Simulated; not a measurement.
**Electron–phonon renormalisation of the gap of MgO (Periclase)**

How does the gap of MgO (Periclase) change when the atoms vibrate? The cell was relaxed beforehand at this level; its volume lies 0.2 % under that of the starting entry.

Main program and level: unnamed code; DFT PBEsol, scalar-relativistic, plane waves, PAW.

The experiments to compare with:

“Study on Pyrolysis Characteristics of Phosphate Tailings under H2O Atmosphere” (2024, pmc:11084758) reports for MgO, rocksalt, by powder XRD, Rietveld refinement (phase in multiphase steam-pyrolysed phosphate tailings): lattice constant a 4.21322 ± 5e-05 Å [refined as one phase in multiphase pyrolysed phosphate tailings, not a pure sample].

“Electronic structure of alkaline earth and post-transition metal oxides” (2009, arxiv:0908.1581) quotes from earlier work for MgO, rocksalt (bulk crystal): band gap (literature experimental gap) 7.83 eV [Literature value based on experiment; other listed experimental values range from 7.7 to …].

For MgO, rocksalt (wedged single crystal slab, 295 K), “Infrared Optical Properties of Ferropericlase (Mg1-xFexO): Experiment and Theory” (2007, arxiv:0704.2267) gives, by infrared reflectance, oscillator fit: infrared mode (TO phonon at Gamma (T1u)) 396.5 cm⁻¹.

The database entry behind the starting cell differs from later determinations by our own check (about 0.1 % long), so it need not match the best structure at ambient conditions.

**1. The starting structure**

It takes space group Fm-3m (No. 225, cubic). Conventional cell: a = 4.214 Å, b = 4.214 Å, c = 4.214 Å, α = 90.00°, β = 90.00°, γ = 90.00°. Nearest to Mg lie 6 O at 2.11 Å. O has 6 Mg at 2.11 Å nearest. Farther neighbours and most contacts between anions are not listed.

Coordinates:

```cif
data_structure
_symmetry_space_group_name_H-M 'P 1'
_symmetry_Int_Tables_number 1
_cell_length_a 2.9799
_cell_length_b 2.9799
_cell_length_c 2.9799
_cell_angle_alpha 60.000
_cell_angle_beta 60.000
_cell_angle_gamma 60.000
_cell_volume 18.71
loop_
_atom_site_label
_atom_site_type_symbol
_atom_site_fract_x
_atom_site_fract_y
_atom_site_fract_z
_atom_site_occupancy
Mg1 Mg 0.00000 0.00000 0.00000 1
O2 O 0.50000 0.50000 0.50000 1
```

**2. Tight relaxation**

The runs that follow take small differences, which need a base closer to rest than an ordinary relaxation gives.

Contents of input.yaml:

```yaml
crystal:
  lattice:
    - [0.0, 2.1071293803, 2.1071293803]
    - [2.1071293803, 0.0, 2.1071293803]
    - [2.1071293803, 2.1071293803, 0.0]
  atoms:
    - { symbol: Mg, position: [0.0, 0.0, 0.0] }
    - { symbol: O, position: [0.5, 0.5, 0.5] }
kpoints:
  mp_grid: { grid: [10, 10, 10] }
hamiltonian:
  xc: pbesol
scf:
  occupations: { method: fixed }
output:
  forces: true
  stress: true
  eigenvalues: true
relax:
  adjacent_minimum: "off"
  f_tol: 0.001
  max_steps: 60
  cell: { stress_tol: 0.01 }
```

Launch:

```bash
$ dft run input.yaml --threads 16 --pin off --max-ram 61440MiB --backend cuda --events-out ev --progress --plain --runs-dir out
```

Numbers of over 12 decimals in the logs are rounded to 6 here.

Log:

```text
Engine: dft, aarch64-unknown-linux-gnu
Pseudopotentials: kind: paw
Pseudopotential: Mg, paw, valence charge 10, recommended cutoff 420 eV (normal), Mg.paw
Pseudopotential: O, paw, valence charge 6, recommended cutoff 420 eV (normal), O.paw
Functional definition: PBEsol
  exchange = pbesol_x
  correlation = pbesol_c
device memory: the entry about to start is reckoned to put 1.0 GiB on a device that reports 182.5 GiB free
GPU FFT provider: cuFFT
GPU libraries: cuBLAS 13.8.1, cuFFT 12.4.0, cuSOLVER 12.3.2
GPU matrix products: emulated (plane waves: as basis.precision tells), large ones in fixed point in workspaces of 1.00 GiB
Crystal: 2 atoms, lattice volume = 18.711 Å³
Basis set: ecut = 420 eV, 339 PW (Γ), exchange–correlation on 40×40×40 points (8 copies of the dense FFT grid, shifted against one another)
Bands: 12, of which v1, the nominal top of the filled ones, is band 8 counted from 1 (7 counted from 0)
Symmetry: 48 space group operations
Space group: Fm-3m (ITA 225), of the structure as read, at distance tolerance 2.7e-5 Å
k-points: 47 of 1000
Non-local potential: Mg, projectors of the file, l = 0: 3, l = 1: 2, l = 2: 1
Non-local potential: O, projectors of the file, l = 0: 2, l = 1: 2, l = 2: 1
PAW form: soft (Blöchl's): semilocal exchange-correlation on the pseudo side does not see the compensation charge
PAW frozen core: Mg, regenerated for the run's functional, and the local potential with it (the file was generated under x = pbe(κ = 0.804, μ = 0.219515), c = pbe(β = 0.066725))
PAW frozen core: O, regenerated for the run's functional, and the local potential with it (the file was generated under x = pbe(κ = 0.804, μ = 0.219515), c = pbe(β = 0.066725))
PAW one-centre angular grid: Mg, 110 points (default); XC on 64 Gauss nodes
PAW one-centre angular grid: O, 110 points (default); XC on 64 Gauss nodes
Initial density: superposition of atomic densities (neutral atoms: chi_scale 0, normalization atom), corrected by the library's trained network
Initial wavefunctions: pseudopotential atomic-orbital guess
GPU buffer pool allocated for 8000 grid points (all kernels)
GPU transforms: local potential and band sums: pruned to the plane-wave sphere, on 20×20×20
Functional: x = pbesol(κ = 0.804, μ = 0.123457), c = pbesol(β = 0.046)
SCF iter   1: F=—  HF=-2475.880825 eV  |F-HF|=—  |Δ(HF+E_count)|=         —  Δρ=1.46e-2  dr2=3.17e-2  ethr=1.77e-3  ⟨swp⟩=4.0  Hψ=3040  notcnv=0  defer=27
preconditioner: auto → none  [insulator: Δε(μ)=4.494 eV  Ē_g=18.273 eV  n_scr=8 (ndim 8)  ℏωp=24.3 eV  f_vac=0.000  ε∞_Penn≈2.8]
SCF iter   2: F=—  HF=-2475.873281 eV  |F-HF|=—  |Δ(HF+E_count)|=   7.54e-3  Δρ=6.96e-3  dr2=5.93e-3  ethr=1.98e-4  ⟨swp⟩=2.1  Hψ=1148  notcnv=0  defer=92
SCF iter   3: F=—  HF=-2475.871415 eV  |F-HF|=—  |Δ(HF+E_count)|=   1.87e-3  Δρ=8.62e-4  dr2=6.98e-5  ethr=3.71e-5  ⟨swp⟩=2.0  Hψ=791  notcnv=0  defer=92
SCF iter   4: F=—  HF=-2475.871399 eV  |F-HF|=—  |Δ(HF+E_count)|=   1.66e-5  Δρ=1.35e-4  dr2=1.69e-6  ethr=4.36e-7  ⟨swp⟩=2.0  Hψ=784  notcnv=0  defer=51
iter 5 did not close the SCF: its close was put off for the readings that it lacked (scf_convergence_deferred on its scf_iter line)
SCF iter   5: F=-2475.871400 eV  HF=-2475.871400 eV  |F-HF|=4.25e-8  |Δ(HF+E_count)|=   1.04e-6  Δρ=2.28e-5  dr2=3.81e-8  ethr=1.06e-8  ⟨swp⟩=2.6  Hψ=848  notcnv=0  defer=21
SCF iter   6: F=-2475.871400 eV  HF=-2475.871400 eV  |F-HF|=3.16e-10  |Δ(HF+E_count)|=   1.50e-8  Δρ=2.57e-6  dr2=3.67e-10  ethr=2.38e-10  ⟨swp⟩=4.7  Hψ=3049  notcnv=0
SCF 1 converged in 6 iterations: F = -2475.871400 eV  dr2 = 3.67e-10
  greatest PAW one-centre occupation: 1.000 electrons in one spin orbital (limit 2), on the Mg atom at site 0 (counted from 0), in its partial waves of l = 0
relax step   1: F+E_penalty+E_count = -2475.87139960 eV  Δ(F+E_penalty+E_count) = +0.000e0 eV  max|allowed force component| = 2.154e-25 eV/Å  Δτ_max = 0.0000 Å  P = -0.016 GPa  Ω = 18.711 Å³  (6 SCF iters, dr2 threshold 1.00e-7 eV, accepted)
device memory: the entry about to start is reckoned to put 1.0 GiB on a device that reports 182.5 GiB free
GPU FFT provider: cuFFT
GPU libraries: cuBLAS 13.8.1, cuFFT 12.4.0, cuSOLVER 12.3.2
GPU matrix products: emulated (plane waves: as basis.precision tells), large ones in fixed point in workspaces of 1.00 GiB
Crystal: 2 atoms, lattice volume = 18.710 Å³
Initial density: handed on by an earlier stage of this run
Initial wavefunctions: those handed on with the density
GPU buffer pool allocated for 8000 grid points (all kernels)
GPU transforms: local potential and band sums: pruned to the plane-wave sphere, on 20×20×20
iter 1 solved again at ethr=1.95e-11 eV; its pass at ethr=3.10e-3 eV (dr2=3.12e-9 eV) is discarded
SCF iter   1: F=—  HF=-2475.871417 eV  |F-HF|=—  |Δ(HF+E_count)|=         —  Δρ=5.11e-6  dr2=3.14e-9  ethr=1.95e-11  ⟨swp⟩=2.0  Hψ=3330  notcnv=0
preconditioner: auto → none  [insulator: Δε(μ)=4.619 eV  Ē_g=18.383 eV  n_scr=8 (ndim 8)  ℏωp=24.3 eV  f_vac=0.000  ε∞_Penn≈2.7]
SCF iter   2: F=-2475.871403 eV  HF=-2475.871403 eV  |F-HF|=1.73e-11  |Δ(HF+E_count)|=   1.40e-5  Δρ=1.91e-6  dr2=2.40e-10  ethr=4.15e-12  ⟨swp⟩=4.3  Hψ=3469  notcnv=0
SCF 2 converged in 2 iterations: F = -2475.871403 eV  dr2 = 2.40e-10
relax step   2: F+E_penalty+E_count = -2475.87140298 eV  Δ(F+E_penalty+E_count) = -3.386e-6 eV  max|allowed force component| = 1.043e-27 eV/Å  Δτ_max = 0.0000 Å  P = -0.009 GPa  Ω = 18.710 Å³  energy of the carried Pulay correction = +3.323e-6 eV  (2 SCF iters, dr2 threshold 6.64e-10 eV, accepted)
device memory: the entry about to start is reckoned to put 1.0 GiB on a device that reports 182.5 GiB free
GPU FFT provider: cuFFT
GPU libraries: cuBLAS 13.8.1, cuFFT 12.4.0, cuSOLVER 12.3.2
GPU matrix products: emulated (plane waves: as basis.precision tells), large ones in fixed point in workspaces of 1.00 GiB
Initial wavefunctions: pseudopotential atomic-orbital guess (no wavefunctions were taken with the density)
GPU buffer pool allocated for 8000 grid points (all kernels)
GPU transforms: local potential and band sums: pruned to the plane-wave sphere, on 20×20×20
iter 1 solved again at ethr=2.00e-8 eV; its pass at ethr=3.10e-3 eV (dr2=3.20e-6 eV) is discarded
SCF iter   1: F=—  HF=-2475.871417 eV  |F-HF|=—  |Δ(HF+E_count)|=         —  Δρ=1.91e-6  dr2=4.13e-10  ethr=2.00e-8  ⟨swp⟩=3.5  Hψ=4713  notcnv=0  defer=86
preconditioner: auto → none  [insulator: Δε(μ)=4.619 eV  Ē_g=18.382 eV  n_scr=8 (ndim 8)  ℏωp=24.3 eV  f_vac=0.000  ε∞_Penn≈2.7]
SCF iter   2: F=—  HF=-2475.871403 eV  |F-HF|=—  |Δ(HF+E_count)|=   1.39e-5  Δρ=2.63e-6  dr2=5.02e-10  ethr=2.58e-12  ⟨swp⟩=3.0  Hψ=1249  notcnv=0  defer=86
SCF iter   3: F=—  HF=-2475.871403 eV  |F-HF|=—  |Δ(HF+E_count)|=  6.87e-11  Δρ=1.49e-6  dr2=9.95e-11  ethr=2.58e-12  ⟨swp⟩=2.3  Hψ=739  notcnv=0  defer=86
SCF iter   4: F=—  HF=-2475.871403 eV  |F-HF|=—  |Δ(HF+E_count)|=  8.23e-11  Δρ=1.07e-6  dr2=5.66e-11  ethr=6.22e-13 (applied; sched 1.00e-12)  ⟨swp⟩=2.0  Hψ=940  notcnv=0  defer=86
SCF iter   5: F=—  HF=-2475.871403 eV  |F-HF|=—  |Δ(HF+E_count)|=  1.05e-11  Δρ=3.40e-7  dr2=6.74e-12  ethr=3.54e-13 (applied; sched 1.00e-12)  ⟨swp⟩=2.0  Hψ=939  notcnv=0  defer=86
SCF iter   6: F=-2475.871403 eV  HF=-2475.871403 eV  |F-HF|=4.55e-13  |Δ(HF+E_count)|=  4.55e-13  Δρ=4.97e-8  dr2=1.14e-13  ethr=1.00e-12  ⟨swp⟩=5.9  Hψ=3097  notcnv=0
SCF 3 converged in 6 iterations: F = -2475.871403 eV  dr2 = 1.14e-13
relax step   3: F+E_penalty+E_count = -2475.87140298 eV  Δ(F+E_penalty+E_count) = -9.459e-11 eV  max|allowed force component| = 5.193e-30 eV/Å  Δτ_max = 0.0000 Å  P = -0.009 GPa  Ω = 18.710 Å³  stress off target by 9.41e-3 GPa  SCF on the basis re-selected at this cell (its energy is not comparable with the rows above)  (6 SCF iters)
basis re-selected at this cell: Δ(F+E_penalty+E_count) = -9.459e-11 eV, ΔP = -0.000 GPa vs the last step (what re-selecting the basis moved, of the pressure what is left beyond the Pulay correction that the steps carried, after the strain that the cell walked since its last selection, with what the two solves' SCF thresholds leave and, on support functions, any second-order correction that the steps lacked; it is no  [...]
SCF converged after 6 iterations
Free energy (F): -2475.871403 eV
Harris-Foulkes:  -2475.871403 eV  (|F-HF|=4.55e-13)
Internal energy: -2475.871403 eV  (E = F + TS)
E sigma→0 (E₀):  -2475.871403 eV
Fermi energy:    7.994726 eV
--- Per-component energies (eV) ---
  E_band       = -292.431050
  E_kinetic    = 254.940376
  E_local      = -1601.933713  (includes V_loc(G=0)·N_el)
  E_nonlocal   = 143.745129
  E_hartree    = 552.982648
  E_xc         = -103.899670
  E_vxc        = -133.875999  (∫ρ·V_xc dr)
  E_paw        = -433.089716  (= ΣΔE_a)
  E_vpaw       = -61.274649  (= ΣTr[D̂ρ^β])
  E_aug_tail   = 0.002515  (compensation charges beyond the density's cutoff)
  E_ewald      = -1288.713123
  E_core_change = 0.094150  (= ΣΔE_core)
  E_smearing   = -0.000000  (= −TS)
  E_closure    = -0.000000  (closes the sum)
  Σ components = -2475.871403   (vs F -2475.871403, Δ=0.00e0)
--- Forces (eV/Å), atoms counted from 1 ---
  atom   1  Mg    -0.00000000     0.00000000    -0.00000000
  atom   2  O      0.00000000    -0.00000000    -0.00000000
  max |Σ_I F_I| component: 5.65e-30 eV/Å
--- Stress (GPa, compression-positive) ---
       -0.009412      -0.000000      -0.000000
       -0.000000      -0.009412      -0.000000
       -0.000000      -0.000000      -0.009412
  P = ⅓ Tr σ = -0.0094 GPa (-0.094 kbar)
--- Band table (eV; the first three rows and the last of 47) ---
  k-point 0: bands = [... 4 lower, -9.1920, 7.9947, 7.9947, 7.9947, 12.6140, 23.6609, 23.6609, 23.6609]
  k-point 1: bands = [... 4 lower, -9.0811, 7.3324, 7.9268, 7.9268, 13.2483, 22.3833, 23.8990, 23.8990]
  k-point 2: bands = [... 4 lower, -8.7763, 5.9983, 7.7546, 7.7546, 14.4419, 20.8656, 24.3795, 24.3795]
  k-point 46: bands = [... 4 lower, -7.5640, 4.6332, 5.4455, 6.2466, 18.8465, 19.7264, 20.0344, 23.7850]
--- Relaxed structure (2 steps of the walk, 2 accepted, 1 SCFs on fresh bases) ---
  F+E_penalty+E_count = -2475.87140298 eV   max|allowed force component| = 5.193e-30 eV/Å   (the final SCF, on the basis selected at the relaxed cell)
  cell:  # Å, volume = 18.7105 Å³
    - [0, 2.107099, 2.107099]
    - [2.107099, 0, 2.107099]
    - [2.107099, 2.107099, 0]
  atoms:
    - { symbol: Mg, position: [0, 0, 0] }
    - { symbol: O, position: [0.5, 0.5, 0.5] }
```

Elapsed: 1.9 s, on 1 × NVIDIA GB200 with 16 threads of Arm Neoverse V2, shared host; peak memory 0.98 GiB; 3.2 s of CPU time.

Little changed from the start: no atom moved by 0.005 Å and no cell edge by 0.1 %.

This step gave:

| Quantity | Value |
| --- | --- |
| free energy | -2475.8714 eV |
| pressure | -0.009412 GPa |
| energy per atom | -1237.9357 eV |
| volume per atom | 9.355 Å³ |
| VBM k | 0, 0, 0 |
| CBM k | 0, 0, 0 |
| gap on the ground-state mesh | 4.619 eV |
| direct gap on the ground-state mesh | 4.619 eV |

**3. Effective masses**

The curvature is taken from levels at small steps around each extremum, in 13 directions and at two step lengths.

Contents of input.yaml:

```yaml
crystal:
  lattice:
    - [0.0, 2.1070990696, 2.1070990696]
    - [2.1070990696, 0.0, 2.1070990696]
    - [2.1070990696, 2.1070990696, 0.0]
  atoms:
    - { symbol: Mg, position: [0.0, 0.0, 0.0] }
    - { symbol: O, position: [0.5, 0.5, 0.5] }
kpoints:
  mp_grid: { grid: [10, 10, 10] }
hamiltonian:
  xc: pbesol
scf:
  occupations: { method: gaussian, width: 0.01 }
  n_extra_bands: 8
output:
  eigenvalues: true
  eigenstates:
    kpoints:
      - [0.0, 0.0, 0.0]
      - [0.0, 0.002682842, 0.002682842]
      - [0.002682842, 0.0, 0.002682842]
      - [0.002682842, 0.002682842, 0.0]
      - [0.001897056, 0.001897056, 0.003794111]
      - [-0.001897056, 0.001897056, 0.0]
      - [0.001897056, 0.003794111, 0.001897056]
      - [-0.001897056, 0.0, 0.001897056]
      [... 98 more points cut here ...]
checkpoint:
  read: start.run
  write: ck
  compress: false
  write_wavefunctions: false
  write_every: 100000
```

Log:

```text
Warning: checkpoint.read: basis.xc_grid differs: saved 2, current 1 (points along each axis for each point of the dense box; where the key is left out runs that use forces, runs that use the stress, dielectric runs by a finite field, finite-displacement phonons, runs of phonons.displacement_patterns under a GGA or a meta-GGA, phonons by method: dfpt, dielectric runs by the response, runs on support functions, runs on [...]
[...]
GPU FFT provider: cuFFT
GPU libraries: cuBLAS 13.8.1, cuFFT 12.4.0, cuSOLVER 12.3.2
[...]
Crystal: 2 atoms, lattice volume = 18.710 Å³
Basis set: ecut = 420 eV, 339 PW (Γ)
Bands: 16, of which v1, the nominal top of the filled ones, is band 8 counted from 1 (7 counted from 0)
Symmetry: 48 space group operations
[...]
k-points: 47 of 1000
[...]
GPU buffer pool allocated for 8000 grid points (all kernels)
[...]
SCF iter   1: F=—  HF=-2475.871428 eV  |F-HF|=—  |Δ(HF+E_count)|=         —  Δρ=2.47e-6  dr2=3.21e-10  ethr=3.71e-8  ⟨swp⟩=3.1  Hψ=6158  notcnv=0
eigensolver tolerance schedule: the retry pair's looser diagonalisation over-reported the residual by 18459.13 of it (diagonalisation noise at 0.28 of the residual, at the tolerance the schedule requests for it); recorded, not acted on — ethr = c·dr2/N_el stays at c = 1.0e-1
[...]
SCF iter   6: F=-2475.871428 eV  HF=-2475.871428 eV  |F-HF|=0.00e0  |Δ(HF+E_count)|=    0.00e0  Δρ=6.02e-10  dr2=4.96e-17  ethr=1.00e-12  ⟨swp⟩=1.0  Hψ=1692  notcnv=0
SCF 1 converged in 6 iterations: F = -2475.871428 eV  dr2 = 4.96e-17
[...]
NSCF: frozen V_eff on 106 k-points, pencils in batches of 32, up to order 76
SCF converged after 6 iterations
Free energy (F): -2475.871428 eV
[...]
Internal energy: -2475.871428 eV  (E = F + TS)
E sigma→0 (E₀):  -2475.871428 eV
Fermi energy:    10.304418 eV
[...]
--- Band table (eV; the first three rows and the last of 47) ---
  k-point 0: bands = [... 4 lower, -9.1920, 7.9947, 7.9947, 7.9947, 12.6141, 23.6610, 23.6610, 23.6610, ... 4 higher]
  k-point 1: bands = [... 4 lower, -9.0811, 7.3324, 7.9268, 7.9268, 13.2484, 22.3834, 23.8991, 23.8991, ... 4 higher]
  k-point 2: bands = [... 4 lower, -8.7764, 5.9982, 7.7546, 7.7546, 14.4420, 20.8657, 24.3796, 24.3796, ... 4 higher]
  k-point 46: bands = [... 4 lower, -7.5640, 4.6332, 5.4454, 6.2466, 18.8466, 19.7264, 20.0344, 23.7850, ... 4 higher]
```

Run time: 1.4 s. Hardware: 1 × NVIDIA GB200 with 16 threads; peak memory 0.97 GiB; 2.1 s of CPU time.

In the SCF lines HF is the Harris–Foulkes energy and dr2 the Hartree energy of the density residual, in eV; the loop may stop once dr2 is under the threshold and the program's other checks hold. Hψ counts applications of the Hamiltonian.

Numbers from this step:

```yaml
gap: 4.619 eV
least_direct_gap_at_the_extrema: 4.619 eV
```

Principal masses from central differences at 0.008 and 0.03 1/Å; none where several bands meet, where no mass tensor could be fitted or where the gap at the point is too small for a parabola. Band extrema:

| band | point | k1 | k2 | k3 | valleys in the zone | degeneracy | E - E_VBM (eV) | direct gap there (eV) | m1 (m_e) | m2 (m_e) | m3 (m_e) | DOS mass of one valley (m_e) | conductivity mass (m_e) | non-parabolicity (1/eV) |
| --- | --- | --- | --- | --- | --- | --- | --- | --- | --- | --- | --- | --- | --- | --- |
| conduction | (0,0,0) | 0 | 0 | 0 | 1 | 1 | 4.619 | 4.619 | 0.341 | 0.341 | 0.341 | 0.341 | 0.341 | - |
| valence | (0,0,0) | 0 | 0 | 0 | 1 | 3 | 0 | 4.619 | - | - | - | - | - | - |

Cartesian directions of the cell. Directional masses, by row:

| band | point | branch from the edge | offset from the edge (eV) | m along 100 (m_e) | m along 010 (m_e) | m along 001 (m_e) | m along 110 (m_e) | m along 101 (m_e) | m along 011 (m_e) | m along 111 (m_e) |
| --- | --- | --- | --- | --- | --- | --- | --- | --- | --- | --- |
| conduction | (0,0,0) | 1 | 0 | 0.341 | 0.341 | 0.341 | 0.341 | 0.341 | 0.341 | 0.341 |
| valence | (0,0,0) | 1 | 0 | 2.08 | 2.08 | 2.08 | 5.65 | 5.65 | 5.65 | 3.6 |
| valence | (0,0,0) | 2 | 0 | 2.08 | 2.08 | 2.08 | 2.08 | 2.08 | 2.08 | 3.6 |
| valence | (0,0,0) | 3 | 0 | 0.381 | 0.381 | 0.381 | 0.342 | 0.342 | 0.342 | 0.33 |

The refined gap is 4.619 eV, within a few meV of the value on the ground-state mesh. The valence top is threefold here, which spin–orbit coupling would split.

(Part 1 of 5 ends here.)

[Launcher and loader lines and one remark on files are left out of these logs.]

[Logs are printed without paths, hosts, clocks, repeated set-up lines and the standing remarks that a program may print on its own settings, such as how far it seeks lower states.]

[Hosts, paths, dates, database ids (printed as entryN), source tags and the programs' standing remarks are cut or masked in the printed files.]
